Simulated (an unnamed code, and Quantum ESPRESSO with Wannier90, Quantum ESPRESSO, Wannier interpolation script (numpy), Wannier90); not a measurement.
## MnSi in the unnamed code and in Quantum ESPRESSO with Wannier90

The same cell of MnSi goes through two programs. Which numbers are robust?

Program: unnamed code, and Quantum ESPRESSO with Wannier90. Level of theory: PBE, plane waves, spinors with spin–orbit coupling; Wannier interpolation. Results are calculated unless marked as measured.

The database entry behind the starting cell differs from later determinations by our own check (0.1 to 0.3 % short, probably kX units), so it need not match the best structure at ambient conditions.

### Step 1. The structure

Symmetry: P2_13, No. 198, cubic system. The conventional cell has a = 4.548 Å, b = 4.548 Å, c = 4.548 Å, α = 90.00°, β = 90.00°, γ = 90.00°. Nearest to Mn lie 7 Si at 2.30 to 2.53 Å. Nearest to Si lie 7 Mn at 2.30 to 2.53 Å. Farther neighbours are not listed.

The cell is taken from the Crystallography Open Database. 

### Step 2. The state with spin–orbit coupling, the unnamed code

Without spin–orbit coupling the anomalous Hall conductivity of a collinear magnet vanishes, so the run uses two-component states. It also sets the energy scale for the windows of the Wannier step. With the coupling on, the direction of the moments lowers the symmetry and decides which components may be finite. A path through the zone is solved too, as a test for the model.

Starting order: parallel moments, majority spin along (0.58, 0.58, 0.58).

File input.yaml:

```yaml
crystal:
  lattice:
    - [4.548, 0.0, 0.0]
    - [0.0, 4.548, 0.0]
    - [0.0, 0.0, 4.548]
  atoms:
    - { symbol: Mn, position: [0.138, 0.138, 0.138], spin: 3.5, spin_axis: [0.57735027, 0.57735027, 0.57735027] }
    - { symbol: Mn, position: [0.362, 0.862, 0.638], spin: 3.5, spin_axis: [0.57735027, 0.57735027, 0.57735027] }
    - { symbol: Mn, position: [0.638, 0.362, 0.862], spin: 3.5, spin_axis: [0.57735027, 0.57735027, 0.57735027] }
    - { symbol: Mn, position: [0.862, 0.638, 0.362], spin: 3.5, spin_axis: [0.57735027, 0.57735027, 0.57735027] }
    - { symbol: Si, position: [0.846, 0.846, 0.846] }
    - { symbol: Si, position: [0.654, 0.154, 0.346] }
    - { symbol: Si, position: [0.346, 0.654, 0.154] }
    - { symbol: Si, position: [0.154, 0.346, 0.654] }
kpoints:
  mp_grid: { grid: [4, 4, 4] }
  band_path:
    path:
      - [0.0, 0.0, 0.0]
      - [0.0, 0.5, 0.0]
      - [0.5, 0.5, 0.0]
      - [0.0, 0.0, 0.0]
      - [0.5, 0.5, 0.5]
      - [0.0, 0.5, 0.0]
    npoints: 15
scf:
  occupations: { method: fermi_dirac, width: 0.05 }
  n_extra_bands: 62
  max_iter: 120
  lower_state_search: "off"
hamiltonian:
  xc: pbe
  pseudopotentials: { kind: nc_fr }
magnetization:
  noncollinear: true
  spin_orbit: true
basis:
  ecutwfc: 910.0
output:
  write_bands: true
  eigenvalues: true
checkpoint:
  write: ck
```

The run is started by

```console
$ dft run input.yaml --threads 8 --pin off --max-ram 24576MiB --backend cpu --events-out ev --progress --plain --runs-dir out
```

Numbers of over 12 decimals in the logs are rounded to 6 here.

Output:

```text
Warning: basis.ecutwfc = 910 eV is below the records' recommended 1306.14654 eV, and the density's cutoff is lower with it unless basis.ecutrho_ratio is high enough to keep the records' density cutoff: compare with a run at a higher cutoff
scf.n_extra_bands = 62 over 76 filled bands (N_el = 76.0): the run solves 138 bands
Engine: dft, aarch64-unknown-linux-gnu
Pseudopotentials: kind: nc_fr
[...]
k-point 0: bands = [... 72 lower, 15.3216, 15.3560, 15.3567, 16.4060, 16.4167, 16.4269, 16.4675, 16.4770, ... 58 higher]
  k-point 1: bands = [... 72 lower, 15.2399, 15.3798, 15.6742, 15.9389, 16.0512, 16.2571, 16.3425, 16.6594, ... 58 higher]
  k-point 2: bands = [... 72 lower, 15.3911, 15.4119, 15.5585, 15.5775, 15.9443, 15.9551, 16.4130, 16.4273, ... 58 higher]
  k-point 23: bands = [... 72 lower, 15.0664, 15.2883, 15.4052, 15.8823, 15.9168, 16.0691, 16.1678, 16.2504, ... 58 higher]
[key lines of the parts left out:]
SCF converged after 28 iterations
Magnetization: |M| = 4.1520 μB,  M = (+2.3972, +2.3972, +2.3972) μB
Free energy (F): -12315.415080 eV
Fermi energy:    15.845613 eV
```

Wall time 4.1 min (8 threads of Arm Neoverse V1, shared host); peak memory 5.3 GiB.

Numbers from this step:

```
Fermi energy  : 15.85 eV
magnetization : 4.152 μB
```

The largest moment ends at 1.0 μB, far under the largest typed one.

The cutoff lies under the one recommended for these potentials, to save time; total energies need not be converged at it.

### Step 3. Overlaps and projections

The dense sums are done on a tight-binding model made from this coarse mesh. The frozen window covers the Fermi energy, where the model has to be best; the outer window reaches high to give the trial orbitals states to project on.

Trial orbitals: Mn 4s, Mn 4p, Mn 3d, Si 3s and Si 3p (104 spinor functions). The windows are counted from the Fermi energy of the run before: outer to 48.0 eV above it, frozen to 2.0 eV.

input.yaml, the sections that differ from step 2:

```yaml
kpoints:
  mp_grid: { grid: [4, 4, 4] }
checkpoint:
  read: ck
  post_process_only: true
output:
  wannier:
    kmesh: [3, 3, 3]
    projections:
      - { species: Mn, l: s, shell: 4 }
      - { species: Mn, l: p, shell: 4 }
      - { species: Mn, l: d, shell: 3 }
      - { species: Si, l: s, shell: 3 }
      - { species: Si, l: p, shell: 3 }
    seedname: w
    disentanglement:
      window: [2.79, 63.85]
      frozen_window: [2.79, 17.85]
      conv_tol: 1.0e-07
      mix: 1.0
    minimise: true
    stability_check: false
    conv_tol: 1.0e-05
    max_iter: 1500
    write_tb: true
    ahc: { kmesh: [12, 12, 12], sigma_tolerance_s_per_cm: 10.0 }
# crystal, scf, hamiltonian, magnetization, basis: as in step 2
```

Output:

```text
[...]
Mn: the file doesn't list 4p, so it is added from the neutral free atom
[...]
Crystal: 8 atoms, lattice volume = 94.072 Å³
Basis set: ecut = 910 eV, 5887 PW (Γ)
Bands: 138, of which v1, the nominal top of the filled ones, is band 76 counted from 1 (75 counted from 0)
Symmetry: 3 space group operations
[...]
k-points: 24 of 64
[...]
WARN: <dir> 1484 periodic images of 1484 elements of H(R) lie 4.88e-4 to 1.95e-3 Å beyond their element's nearest image, near the 9.77e-4 Å window within which an element is shared among its images; whether they share it moves the interpolated H(k) by 1.1e-1 eV (Frobenius norm, root mean square over the Brillouin zone); at the model's own mesh points H(k) does not change
[key lines of the parts left out:]
Magnetization: |M| = 4.1520 μB,  M = (+2.3972, +2.3972, +2.3972) μB
Free energy (F): -12315.415080 eV
Fermi energy:    15.845613 eV
```

Elapsed: 11 min, on 8 threads; peak memory 9.1 GiB.

Numbers from this step:

- gauge-invariant spread: 61.57 Å²
- total spread: 65.22 Å²
- line searches of the spread: 861
- subspace iterations: 912

### Step 4. Berry-phase sums

Now the model is summed over the zone. Several meshes show the convergence; the finer ones use the symmetry of the state to skip equivalent points.

A script picks the subspace from the projections, lowers the spread by a short descent, and takes spin and orbital operators from the orthonormalised projections. Pairs of states closer than 0.02 eV are damped in the spin and orbital sums (the key broadening serves the optics alone). Meshes are rounded to multiples of the Wannier mesh, and the results are averaged over the point group, which imposes its zeros and equalities. The tops of the windows are set anew from the energies on the Wannier mesh. The key l_leaves_out drops the listed p shells from the orbital operator. Vectors are given as (σ_yz, σ_zx, σ_xy). The axis is that of the majority spin, which the programs print as a positive magnetization (up less down electrons); the magnetic moment of electrons points against their spin, so papers that count along it give the other sign.

File berry.in:

```
seed = w
model = projections
fermi_energy = 15.84561
temperature = 300
threads = 8
electrons = 44
moments = 0.599 0.599 0.599  0.601 0.599 0.599  0.599 0.601 0.599  0.599 0.599 0.601  -0.008 -0.008 -0.008  -0.008 -0.008 -0.008  -0.008 -0.008 -0.008  -0.008 -0.008 -0.008
meshes = 12 12 12  27 27 27  39 39 39
reduce_mesh = true
outer_window = 2.79 63.74
frozen_window = 2.79 17.85
subspace_iterations = 15
spread_steps = 150
start = atomic
l_leaves_out = 5 6 7 8  # p shells of the metals
broadening = 0.2
plane = -0.5 -0.0 -0.5  1 0 0  0 0 1
plane_points = 61
node_window = 0.2
node_mesh = 10
tight_binding_limit = true
bands_file = bands.tsv
path = 0 0 0  0 0.5 0  0.5 0.5 0  0 0 0  0.5 0.5 0.5  0 0.5 0
check_window = 1.5
```

The run is started by

```console
$ python berry.py berry.in
```

Output:

```text
Wannier interpolation of Berry-phase quantities

 bands 290, functions 104, k-points 27 (3 3 3), neighbours 6
 states in the outer window: 251 to 257; frozen: 54 to 55
 subspace: Omega_I = 66.8541 A^2 after 15 iterations; least singular value of the projections 1.12e-01; spread descent 150 steps; share on the trial orbitals 0.9807
 total spread 85.2444 A^2
   n      centre (A)                     spread (A^2)
   1    0.1711    0.5130    0.5849     0.7963
   2    0.1415    0.5546    0.5606     0.8127
   3    2.1039    4.0309    2.8576     0.7962
   4    2.1333    3.9937    2.8352     0.8129
   5    2.4449    1.7630    3.9621     0.7966
   6    2.4164    1.7232    3.9860     0.8131
[...]
sums are averaged over 3 operations of the point group (0 with time reversal)
 Fermi level of the model for 44 electrons at 300 K: 15.8101 eV (-36 meV from the typed one)

 bands on the path within 1.5 eV of the Fermi level: miss against the run's own, r.m.s. 17.1 meV, largest 102 meV (2902 levels)
 model ready after 134 s

 anomalous Hall conductivity at the Fermi level (S/cm)
   mesh            T = 0: yz          zx          xy    |  T: yz          zx          xy       seconds   points summed
   12   12   12       -124.9      -124.9      -124.9  |       -71.6       -71.6       -71.6      10.8      1728
   27   27   27       -126.3      -126.3      -126.3  |       -90.6       -90.6       -90.6      41.8      6723
   39   39   39        -66.9       -66.9       -66.9  |      -102.1      -102.1      -102.1     120.0     20007
 mesh 12 12 12: spin Hall z:xy x:yz y:zx     -24.5     -24.5     -24.5; orbital    1868.8    1868.8    1868.8; Nernst  -0.580  -0.580  -0.580
 mesh 27 27 27: spin Hall z:xy x:yz y:zx     -24.5     -24.5     -24.5; orbital    1872.9    1872.9    1872.9; Nernst  -0.241  -0.241  -0.241
 mesh 39 39 39: spin Hall z:xy x:yz y:zx     -24.8     -24.8     -24.8; orbital    1874.5    1874.5    1874.5; Nernst  -0.186  -0.186  -0.186
 without the off-diagonal position elements, mesh 27 27 27, at T:       -91.1       -91.1       -91.1
 largest part removed by the averaging on the shifted mesh 12 12 12 (noise of model and mesh): ahc 86, shc 15, ohc 76

 at the Fermi level, T = 300 K: states below 44.000, density of states 3.851 /eV a cell
 anomalous Nernst conductivity yz zx xy (A/(m K)):    -0.186    -0.186    -0.186
 plasma energies xx yy zz (eV):    2.267    2.267    2.267
 spin moment of the model (muB):    2.325    2.325    2.325
 orbital moment about the atoms (muB):   0.0651   0.0651   0.0651
 spin Hall conductivity ((hbar/e) S/cm); rows current, columns field
   x        -0.2      -28.0       19.9
            22.6       -1.1      -24.8
           -30.7       40.9        1.5
   y         1.5      -30.7       40.9
            19.9       -0.2      -28.0
           -24.8       22.6       -1.1
   z        -1.1      -24.8       22.6
            40.9        1.5      -30.7
           -28.0       19.9       -0.2
 orbital (atom-centred) Hall conductivity ((hbar/e) S/cm); rows current, columns field
   x        -9.2        7.7       -2.4
           -42.8        3.3     1874.5
             9.3    -1989.7      -25.0
   y       -25.0        9.3    -1989.7
            -2.4       -9.2        7.7
          1874.5      -42.8        3.3
   z         3.3     1874.5      -42.8
         -1989.7      -25.0        9.3
             7.7       -2.4       -9.2
 Berry curvature dipole D_ab:   0.0404   0.0321   0.0462   0.0462   0.0404   0.0321   0.0321   0.0462   0.0404

[...]
curvature map on 61 x 61 points: largest |Omega| x y z (A^2)       72.6       14.9       89.2

 touching points of neighbouring bands within 0.2 eV: 40 found (79 s; the search isn't exhaustive)
    k (fractional)              lower band  E-EF (eV)  Chern number
   0.3183  -0.0449  -0.2812       45       0.129 line or unresolved
   0.0985   0.2154   0.2336       44       0.157 line or unresolved
  -0.4832  -0.4784  -0.3712       43       0.048 line or unresolved
  -0.3776  -0.3790   0.2245       44      -0.076 line or unresolved
   0.2269   0.0024  -0.2504       44       0.135 line or unresolved
  -0.4741   0.3044   0.4975       45       0.026 line or unresolved
   0.3972   0.3999  -0.1911       44      -0.109 line or unresolved
  -0.2463   0.2318   0.0630       44       0.131 line or unresolved
   0.4468  -0.2186   0.4376       44      -0.112 line or unresolved
  -0.0168  -0.2459   0.1918       44       0.154 line or unresolved
  -0.0319   0.4209   0.4972       45      -0.156 line or unresolved
   0.3995   0.4944  -0.1053       45      -0.101 line or unresolved
  -0.4985   0.4632  -0.4736       41      -0.011 line or unresolved
   0.4944  -0.4876   0.4934       41       0.036 line or unresolved
  -0.3273   0.2731  -0.2110       45       0.154 line or unresolved
  -0.2398   0.4443   0.4548       44      -0.089 line or unresolved
   0.2041  -0.4117  -0.4107       44      -0.122 line or unresolved
  -0.4903  -0.4950   0.4463       43       0.108 line or unresolved
   0.4342   0.2083   0.4310       44      -0.124 line or unresolved
  -0.3918   0.2229  -0.3877       44      -0.087 line or unresolved
  -0.4979   0.4984   0.3474       45       0.096 line or unresolved
   0.4324   0.4486   0.2391       44      -0.093 line or unresolved
  -0.4429  -0.2509   0.1208       45       0.192 line or unresolved
  -0.2741  -0.2913  -0.2810       45       0.157 line or unresolved
  -0.3442  -0.3255  -0.0836       46       0.179 line or unresolved
   0.4924   0.3647  -0.1922       45      -0.003 line or unresolved
   0.4245   0.2421   0.4846       45      -0.051 line or unresolved
   0.4064   0.4062   0.4081       42      -0.083       +1
   0.0129   0.4959   0.1860       45       0.179 line or unresolved
  -0.3856  -0.3950  -0.2169       44      -0.095 line or unresolved
   0.4950   0.0141   0.1013       45       0.119 line or unresolved
  -0.2202  -0.3885  -0.3926       44      -0.089 line or unresolved
  -0.3905  -0.2225  -0.3807       44      -0.082 line or unresolved
   0.4583  -0.4721   0.4505       44       0.155       -1
  -0.4746   0.4444   0.4522       44       0.156 line or unresolved
   0.4499   0.4726  -0.4560       44       0.156 line or unresolved
  -0.3820   0.3785   0.2188       44      -0.084 line or unresolved
   0.2092  -0.3981   0.3899       44      -0.099 line or unresolved
  -0.4162   0.1996   0.4091       44      -0.119 line or unresolved
  -0.4954  -0.4960  -0.4948       42       0.062       +1

 done after 470 s
```

The job ended after 7.8 min (8 threads; peak memory 1.4 GiB; 33 min of CPU time).

Counting electrons on the dense mesh moves the Fermi energy by -36 meV from the typed one; the mesh and smearing of the self-consistent run and the miss of the model all enter. All sums of the script use the moved value.

The model follows the run's bands within 1.5 eV of the Fermi energy to 17 meV r.m.s. and 102 meV at worst, inside the 50 and 400 meV that were set as limits.

On the meshes from coarse to fine the Hall conductivity along the spin axis at 300 K reads -124, -157 and -177 S/cm. The last step changes it by about 11 %, so the sum is not converged.

T = 300 K, mesh [39, 39, 39]. Table of anomalous Hall conductivity, yz = zx = xy by shift of the Fermi energy, zero at the neutral filling:

```csv
shift of the Fermi energy (eV),"anomalous Hall conductivity, yz = zx = xy (S/cm)"
-1.50,-107
-1.40,-21.3
-1.35,127
-1.25,115
-1.20,140
-1.10,146
-1.00,5.7
-0.95,-67.3
-0.85,-79
-0.75,-38.5
-0.70,-76.6
-0.60,-107
-0.55,-188
-0.45,-206
-0.35,-170
-0.30,-157
-0.20,-116
-0.10,-98.2
-0.05,-115
0.00,-102
0.05,-90.5
0.10,-76.1
0.20,13.7
0.30,25.2
0.35,21.6
0.45,21.3
0.55,16.5
0.60,-1.4
0.70,10.1
0.75,6.6
0.85,4.2
0.95,10.4
1.00,11.8
1.10,24.3
1.20,1.9
1.25,-42.9
1.35,-48.7
1.40,-26
1.50,-11.3
```

### Step 5. The state with spin–orbit coupling, Quantum ESPRESSO

The second program starts from the same cell and the same pattern of moments (typed as fractions of the valence charge, somewhat larger).

Starting order: parallel moments, majority spin along (0.58, 0.58, 0.58).

File scf.in:

```
&control
  calculation = 'scf', prefix = 'w', outdir = './tmp', pseudo_dir = './pseudo'
/
&system
  ibrav = 0, nat = 8, ntyp = 2
  ecutwfc = 72
  occupations = 'smearing', smearing = 'fd', degauss = 0.003675
  nbnd = 139
  noncolin = .true., lspinorb = .true.
  starting_magnetization(1) = 0.350, angle1(1) = 54.7356, angle2(1) = 45.0000
/
&electrons
  conv_thr = 1e-09, mixing_beta = 0.4, mixing_mode = 'plain', electron_maxstep = 100
/
CELL_PARAMETERS angstrom
 4.54800000 0.00000000 0.00000000
 0.00000000 4.54800000 0.00000000
 0.00000000 0.00000000 4.54800000
ATOMIC_SPECIES
 Mn 1.0 Mn.upf
 Si 1.0 Si.upf
ATOMIC_POSITIONS crystal
 Mn 0.13800000 0.13800000 0.13800000
 Mn 0.36200000 0.86200000 0.63800000
 Mn 0.63800000 0.36200000 0.86200000
 Mn 0.86200000 0.63800000 0.36200000
 Si 0.84600000 0.84600000 0.84600000
 Si 0.65400000 0.15400000 0.34600000
 Si 0.34600000 0.65400000 0.15400000
 Si 0.15400000 0.34600000 0.65400000
K_POINTS automatic
 4 4 4 0 0 0
```

The run is started by

```console
$ OMP_NUM_THREADS=1 mpirun -n 8 pw.x -nk 8 -in scf.in > scf.out
```

Output:

```text
[excerpt: banner, timings and solver notes left out]
Program PWSCF v.7.5 starts
     bravais-lattice index     =            0
     lattice parameter (alat)  =       8.5945  a.u.
     unit-cell volume          =     634.8308 (a.u.)^3
     number of atoms/cell      =            8
     number of atomic types    =            2
     number of electrons       =        76.00
     number of Kohn-Sham states=          139
[...]
Called by *egterg:
     Called by h_psi:
     General routines
     Parallel routines
=------------------------------------------------------------------------------=
   JOB DONE.
=------------------------------------------------------------------------------=
=------------------------------------------------------------------------------=
   JOB DONE.
=------------------------------------------------------------------------------=
[key lines of the parts left out:]
total magnetization       =     2.41     2.41     2.41 Bohr mag/cell
!    total energy              =    -905.27145096 Ry
the Fermi energy is    15.8442 ev
convergence has been achieved in  29 iterations
```

This step gave:

| Property | Result |
| --- | --- |
| Fermi energy | 15.84 eV |
| magnetization | 2.41, 2.41, 2.41 μB |
| absolute magnetization | 4.98 μB |

The largest moment ends at 1.1 μB, far under the largest typed one.

### Step 6. Non-self-consistent run

This interface needs every point of a uniform mesh, without symmetry, and many empty states for the outer window.

File nscf.in:

```
&control
  calculation = 'nscf', prefix = 'w', outdir = './tmp', pseudo_dir = './pseudo', verbosity = 'low'
/
&system
  ibrav = 0, nat = 8, ntyp = 2
  ecutwfc = 72
  occupations = 'smearing', smearing = 'fd', degauss = 0.003675
  nbnd = 242
  noncolin = .true., lspinorb = .true.
  starting_magnetization(1) = 0.350, angle1(1) = 54.7356, angle2(1) = 45.0000
  nosym = .true., noinv = .true.
/
&electrons
  conv_thr = 1e-09, mixing_beta = 0.4, mixing_mode = 'plain', electron_maxstep = 100, diago_full_acc = .true.
/
CELL_PARAMETERS angstrom
 4.54800000 0.00000000 0.00000000
 0.00000000 4.54800000 0.00000000
 0.00000000 0.00000000 4.54800000
ATOMIC_SPECIES
 Mn 1.0 Mn.upf
 Si 1.0 Si.upf
ATOMIC_POSITIONS crystal
 Mn 0.13800000 0.13800000 0.13800000
 Mn 0.36200000 0.86200000 0.63800000
 Mn 0.63800000 0.36200000 0.86200000
 Mn 0.86200000 0.63800000 0.36200000
 Si 0.84600000 0.84600000 0.84600000
 Si 0.65400000 0.15400000 0.34600000
 Si 0.34600000 0.65400000 0.15400000
 Si 0.15400000 0.34600000 0.65400000
K_POINTS crystal
27
 0.0000000000 0.0000000000 0.0000000000 0.03703704
 0.0000000000 0.0000000000 0.3333333333 0.03703704
 0.0000000000 0.0000000000 0.6666666667 0.03703704
 ... (the rest of the uniform mesh)
```

The run is started by

```console
$ OMP_NUM_THREADS=1 mpirun -n 8 pw.x -nk 8 -in nscf.in > nscf.out
```

Output:

```text
[excerpt: banner, timings and solver notes left out]
[banner, memory and clock lines left out]
     bravais-lattice index     =            0
     lattice parameter (alat)  =       8.5945  a.u.
     unit-cell volume          =     634.8308 (a.u.)^3
     number of atoms/cell      =            8
     number of atomic types    =            2
     number of electrons       =        76.00
     number of Kohn-Sham states=          242
     kinetic-energy cutoff     =      72.0000  Ry
     charge density cutoff     =     288.0000  Ry
[...]
49.3226  49.3317  50.2632  50.4035  50.5908  50.7119  50.8784  50.9755
    51.3849  51.5422  51.5464  51.6212  52.4827  52.5119  52.5198  52.5929
    52.9352  53.0055  53.5724  53.6763  53.8331  53.9180  54.1165  54.2121
    54.2503  54.3950  54.7163  54.7761  54.9629  55.0567  55.5251  55.6695
    55.7084  55.8446
     the Fermi energy is    15.8064 ev
     (compare with:    15.8442 eV, computed in scf)
     XML data file, pseudopotentials, collected wavefunctions
```

[end of part 1 of 2]

[Logs and program files are shortened in this print: banners, set-up blocks, solver, clock and traceback lines can be left out without a mark of their own.]

[Logs are printed without paths, hosts, clocks, repeated set-up lines and the standing remarks that a program may print on its own settings, such as how far it seeks lower states.]

[Hosts, paths, dates, database ids (printed as entryN), source tags and the programs' standing remarks are cut or masked in the printed files.]

[Where a cell is said to come from a database of computed structures, the database is the Materials Project.]

[Lattice constants of own cells that a recipe calls measured were typed without a cited source.]
